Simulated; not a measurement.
# Charge state +1 of Mg_Si in SiO2 (P3_121), part 2 of 2

Aim: the structure, spin and electronic states of Mg_Si in SiO2 (P3_121) with charge +1. The model is a cell of 72 host atoms with 1 Si taken out and 1 Mg put in.

Plane-wave PAW DFT, r2SCAN; relaxation and single points of a defect supercell at fixed charge in a uniform background.

So far: Set-up; Relaxation, r2SCAN.

## Step 3: Levels and charges at this geometry

Level of this step: plane-wave PAW DFT, r2SCAN; single point of a charged defect supercell on the structure relaxed with r2SCAN; PAW set soft_1.

The relaxed structure is kept and the sampling changed to a 2×2×2 shifted mesh. This run also reports how far each state near the gap is spread, and the spin density at the nuclei.

The sampling is now a 2×2×2 shifted mesh.

Contents of qp1_M1.point/input.yaml:

```yaml
crystal:
  checkpoint: "../qp1_M1.relax.run"
  host: checkpoint
total_charge: 1
basis:
  ecutwfc: 500
  xc_grid: 2
hamiltonian:
  xc: r2scan
  pseudopotentials: { kind: paw, paw: { folder: soft_1 } }
kpoints:
  mp_grid: { grid: [2, 2, 2], shift: [0.5, 0.5, 0.5] }
magnetization:
  spin_polarized: true
  initial_magnetization: 1
  spin_locking: { lock_magnetization: hard }
scf:
  occupations: { method: fermi_dirac, width: 0.01 }
  max_iter: 80
output:
  forces: true
  eigenvalues: true
  charged_corrections:
    epsilon: [2.49, 2.49, 2.52]
    static_epsilon: [4.64, 4.64, 4.86]
    defect_position: [0.265514, 0.265514, 0.5]
  eigenstates: { localisation: true }
  populations: true
  efg: {}
checkpoint:
  read: "../qp1_M1.relax.run"
  write: "../qp1_M1.point.run"
  compress: false
  write_wavefunctions: false
  write_every: 100000
```

Launch:

```bash
$ dft run input.yaml --threads 8 --pin off --max-ram 15073MiB --backend cpu --events-out ev --progress --plain --runs-dir out
```

Numbers of over 12 decimals in the logs are rounded to 6 here.

Log:

```text
[...]
crystal.checkpoint: the structure is that of <dir>, a `relax` run, at its step 10: its result, under r2scan at a charge of 1 e; 72 atoms read, 0 with a starting moment; crystal.structure_sha256 for this input is
[...]
Crystal: 72 atoms, lattice volume = 908.797 Å³
Basis set: ecut = 500 eV, 23025 PW (Γ), exchange–correlation on 144×144×160 points (8 copies of the dense FFT grid, shifted against one another)
Bands: 267, of which v1, the nominal top of the filled ones, is band 195 counted from 1 (194 counted from 0)
Symmetry: 1 space group operations
[...]
k-points: 4 of 8 (time reversal used)
[...]
Stability of the state it starts from, as read at its close in the collinear treatment: not read, because the mixer in use, unlike msr1, does not test its closes by its own steps (another_mixer); its run was given moments
Starting moments: Σ|m| = 1 μB on 72 of 72 sites; this step starts from the density that it was given
[...]
SCF iter  10: F=-44004.846829 eV  HF=-44004.846829 eV  |F-HF|=5.89e-9  |Δ(HF+E_count)|=   9.77e-8  Δρ=2.35e-6 (↑1.77e-6 ↓2.35e-6)  dr2=7.32e-8  dr2_τ=8.73e-10  dr2_m=3.93e-9  M=1.000 μB ∫|m|=3.305 μB  ethr=2.57e-11  ⟨swp⟩=7.1  Hψ=7994  notcnv=0
SCF 1 converged in 10 iterations: F = -44004.846829 eV  dr2 = 7.32e-8
[...]
this state was not tested for a lower state beside it, because the mixer in use, unlike msr1, does not test its closes by its own steps (another_mixer; see scf.mixing.algorithm and scf.lower_state_search)
SCF converged after 10 iterations
Magnetization: 1.0000 μB (195.0000 up, 194.0000 down)
Absolute magnetization: 3.3050 μB (∫|ρ↑−ρ↓|, with the PAW one-centre terms)
[...]
Per-site moments (μB) at R_I (Å): [(-8.792046519218914e-5, 0.666647), (-0.00252374, 0.662184), (3.672483425281749e-5, 0.663741), [... 69 left out ...]
Free energy (F): -44004.846829 eV
[...]
Internal energy: -44004.846829 eV  (E = F + TS)
E sigma→0 (E₀):  -44004.846829 eV
Fermi energy:    2.425408 (↑ 2.301688, ↓ 2.425889) eV
[...]
--- Forces (eV/Å), atoms counted from 1 ---
  atom   1  Si    -0.00304780    -0.00299934    -0.00895987
  atom   2  Si     0.00667122     0.00445221     0.00710908
  [... 1 atom left out ...]
  atom   4  O      0.00901270     0.00269485     0.00395510
  [... 4 atoms left out ...]
  atom   9  O     -0.00290420    -0.00336157    -0.00319200
  atom  10  Mg    -0.00503109    -0.00156859    -0.00226340
  [... 1 atom left out ...]
  atom  12  Si     0.00510463    -0.01864739     0.00083399
  [... 1 atom left out ...]
  atom  14  O      0.00069740    -0.00217054     0.00369353
  [... 1 atom left out ...]
  atom  16  O     -0.00915457     0.00468943    -0.00140234
  [... 13 atoms left out ...]
  atom  30  Si    -0.00684389    -0.01271230    -0.01413717
  [... 1 atom left out ...]
  atom  32  O      0.00129128     0.00551971     0.00983242
  [... 5 atoms left out ...]
  atom  38  Si     0.00673510    -0.00565583     0.00221241
  [... 34 atoms left out ...]
  max |Σ_I F_I| component: 8.06e-4 eV/Å
--- PAW observables at the nuclei: V_zz in 10²¹ V/m², potentials from the cell's mean, atoms counted from 1 ---
  [... 2 lines on atoms farther from the defect left out ...]
  atom   2  Si V_zz =    -1.459878   η = 0.1593   by run symmetry: allowed
            electrostatic potential = -1354.378498 V   contact ρ = 12845.645345 e/Å³   contact ρ_s (e/Å³): all electrons -0.197549, valence -0.191405
  [... 2 lines on atoms farther from the defect left out ...]
  atom   4  O  V_zz =    +9.497879   η = 0.8544   by run symmetry: allowed
[...]
atom   9  O  V_zz =   +19.711288   η = 0.4996   by run symmetry: allowed
[...]
atom  10  Mg V_zz =    +0.932769   η = 0.1815   by run symmetry: allowed
[...]
atom  12  Si V_zz =    -1.508910   η = 0.1703   by run symmetry: allowed
[...]
atom  14  O  V_zz =   +19.057559   η = 0.5200   by run symmetry: allowed
[...]
atom  16  O  V_zz =    +9.488437   η = 0.8804   by run symmetry: allowed
[...]
atom  30  Si V_zz =    +2.200992   η = 0.7804   by run symmetry: allowed
[...]
atom  32  O  V_zz =    +8.443023   η = 0.1785   by run symmetry: allowed
[...]
atom  38  Si V_zz =    +2.378876   η = 0.7328   by run symmetry: allowed
[...]
F Makov-Payne    = n/a  (the rows are of the electrons' constant alone; dft place-levels tells what screens the charge)
[...]
--- Band table (eV; the first three rows and the last of 8) ---
[...]
[... further k-points left out ...]
--- Löwdin populations: 72 sites ---
  site symbol       q [e]    m [muB]
     0     Si      2.1919    -0.0007
     1     Si      2.2195    -0.0194
  [... 1 atom left out ...]
     3      O      6.7804     0.4563
  [... 4 atoms left out ...]
     8      O      6.5870    -0.7795
     9     Mg      8.3255    -0.0055
  [... 1 atom left out ...]
    11     Si      2.2193    -0.0176
  [... 1 atom left out ...]
    13      O      6.6018     0.7599
  [... 1 atom left out ...]
    15      O      6.7832     0.4343
  [... 13 atoms left out ...]
    29     Si      2.2051    -0.0322
  [... 1 atom left out ...]
    31      O      6.7813     0.0208
  [... 5 atoms left out ...]
    37     Si      2.2052     0.0322
  [... 34 atoms left out ...]
  spilling = 0.013097 (of n_electrons = 389.000000)
```

The job ended after 96 s (8 threads of Intel Xeon Platinum 8223CL at 3.00GHz (Skylake/Cascade Lake), shared host; peak memory 10 GiB).

Under r2SCAN at a 2×2×2 shifted mesh the largest force component on this structure is 0.02 eV/Å.

States next to the filling edge at the first k-point, on the run's own zero (eigenstates.tsv). The participation number counts the atoms that a state is spread over, of 72; bands count from 0.

| spin | band | energy (eV) | occupation | participation | largest share on | share |
| --- | --- | --- | --- | --- | --- | --- |
| down | 188 | 1.852 | 1.00 | 25.7 | O59 | 0.09 |
| down | 189 | 1.907 | 1.00 | 30.8 | O36 | 0.07 |
| down | 190 | 1.924 | 1.00 | 31.3 | O16 | 0.07 |
| down | 191 | 1.948 | 1.00 | 33.4 | O68 | 0.06 |
| down | 192 | 1.983 | 1.00 | 31.5 | O63 | 0.06 |
| down | 193 | 2.248 | 1.00 | 5.3 | O16 | 0.30 |
| down | 194 | 2.603 | 0.00 | 3.2 | O14 | 0.52 |
| down | 195 | 2.783 | 0.00 | 4.5 | O16 | 0.35 |
| down | 196 | 9.441 | 0.00 | 66.8 | O40 | 0.02 |
| down | 197 | 10.097 | 0.00 | 49.9 | O40 | 0.04 |
| down | 198 | 10.199 | 0.00 | 54.3 | O59 | 0.04 |
| up | 189 | 1.824 | 1.00 | 32.5 | O33 | 0.07 |
| up | 190 | 1.850 | 1.00 | 24.7 | O59 | 0.09 |
| up | 191 | 1.886 | 1.00 | 32.3 | O31 | 0.06 |
| up | 192 | 1.920 | 1.00 | 35.0 | O25 | 0.05 |
| up | 193 | 1.940 | 1.00 | 29.6 | O68 | 0.08 |
| up | 194 | 1.973 | 1.00 | 29.0 | O63 | 0.08 |
| up | 195 | 2.627 | 0.00 | 2.0 | O9 | 0.69 |
| up | 196 | 9.427 | 0.00 | 66.9 | O34 | 0.02 |
| up | 197 | 10.100 | 0.00 | 51.3 | O40 | 0.04 |
| up | 198 | 10.178 | 0.00 | 55.0 | O67 | 0.03 |
| up | 199 | 10.349 | 0.00 | 60.8 | O26 | 0.03 |

Under r2SCAN at the first k-point of a 2×2×2 shifted mesh, the highest filled state is spin down, spread over 5 of 72 atoms, and the lowest empty one, 0.35 eV above it, is spin down, spread over 3 of 72 atoms.

Löwdin populations of the atoms near the centre, and their excess over far atoms of the same element, which can also hold differences between inequivalent host sites (the log counts sites from 0):

| atom | distance from the centre (Å) | electrons | excess |
| --- | --- | --- | --- |
| Mg10 | 0.23 | 8.326 | - |
| O16 | 1.75 | 6.783 | -0.001 |
| O4 | 1.77 | 6.780 | -0.004 |
| O14 | 2.07 | 6.602 | -0.183 |
| O9 | 2.09 | 6.587 | -0.197 |
| Si12 | 3.10 | 2.219 | 0.027 |
| Si2 | 3.11 | 2.219 | 0.027 |
| Si30 | 3.34 | 2.205 | 0.013 |

The largest moments in the atoms' spheres: O9 -0.57, O14 0.55, O4 0.33, O16 0.32, O42 -0.10, O35 0.10 μB.

From the caveats of place-levels on the r2SCAN run of this state at a 2×2×2 shifted mesh, each cut to its opening words:

- charge +1 (1 μB): the far atoms show a dipole or second moment of the defect's charge, for which the correction takes or leaves out 0.062 eV: further moments aren't read, and [...]
- charge +1 (1 μB): its displacements don't fall off away from the defect: farther atoms stand 0.072 Å off the host's places
- charge +1 (1 μB): flagged: stability check not made

## Step 4: Outcome

```yaml
charge: +1
total_moment: 1.00 μB, locked in the input
energy_gained_in_the_first_finished_relaxation_of_this_state_as_set_up: 7.64 eV, from the randomly displaced start
largest_displacement_from_the_ideal_sites: 0.50 Å
neighbours_of_mg10: O 1.89, O 1.89, O 1.94, O 1.94, Si 3.22, Si 3.22, Si 3.28, Si 3.28 Å
correction_by_place_levels_image_charge_and_alignment_r2scan: 0.30 eV
move_of_mg10_off_its_site: 0.23 Å
highest_filled_state_at_the_first_k_point: spin down, spread over 5 of 72 atoms
lowest_empty_state_at_the_first_k_point: 0.35 eV above it, spin down, spread over 3 of 72 atoms
largest_moment_in_an_atom_s_sphere: -0.57 μB on O9; 1 other comes within a tenth of that
```

At charge +1 the cell relaxes by 7.64 eV from its start (a figure that depends in part on that start) in its first finished relaxation; after the last one (r2SCAN) atoms stand up to 0.50 Å from the ideal sites; at the first k-point the highest filled state is spread over 5 of 72 atoms and the lowest empty one lies 0.35 eV above it. place-levels (r2SCAN) holds charge +1 at 3 μB (lowest) and 1 μB (0.01 eV over the lowest), and puts (+1/0) at 0.22 eV above the valence top, with a gap of 6.60 eV. The energy fell by 7.638 eV from the randomly displaced start; against the sites as typed, O9 ends farthest off, by 0.50 Å, once the mean shift is taken out. What this leaves open: r2SCAN makes the gap too small and tends to spread out bound carriers.

[Logs are printed without paths, hosts, clocks, repeated set-up lines and the standing remarks that a program may print on its own settings, such as how far it seeks lower states.]

[Hosts, paths, dates, database ids (printed as entryN), source tags and the programs' standing remarks are cut or masked in the printed files.]

[A defect's name tells the site on which it was built; relaxed atoms can leave that site.]

[For some hosts the program warned that the k-mesh of the response run may be too coarse for force constants and the static dielectric constant; such warnings are not shown here.]
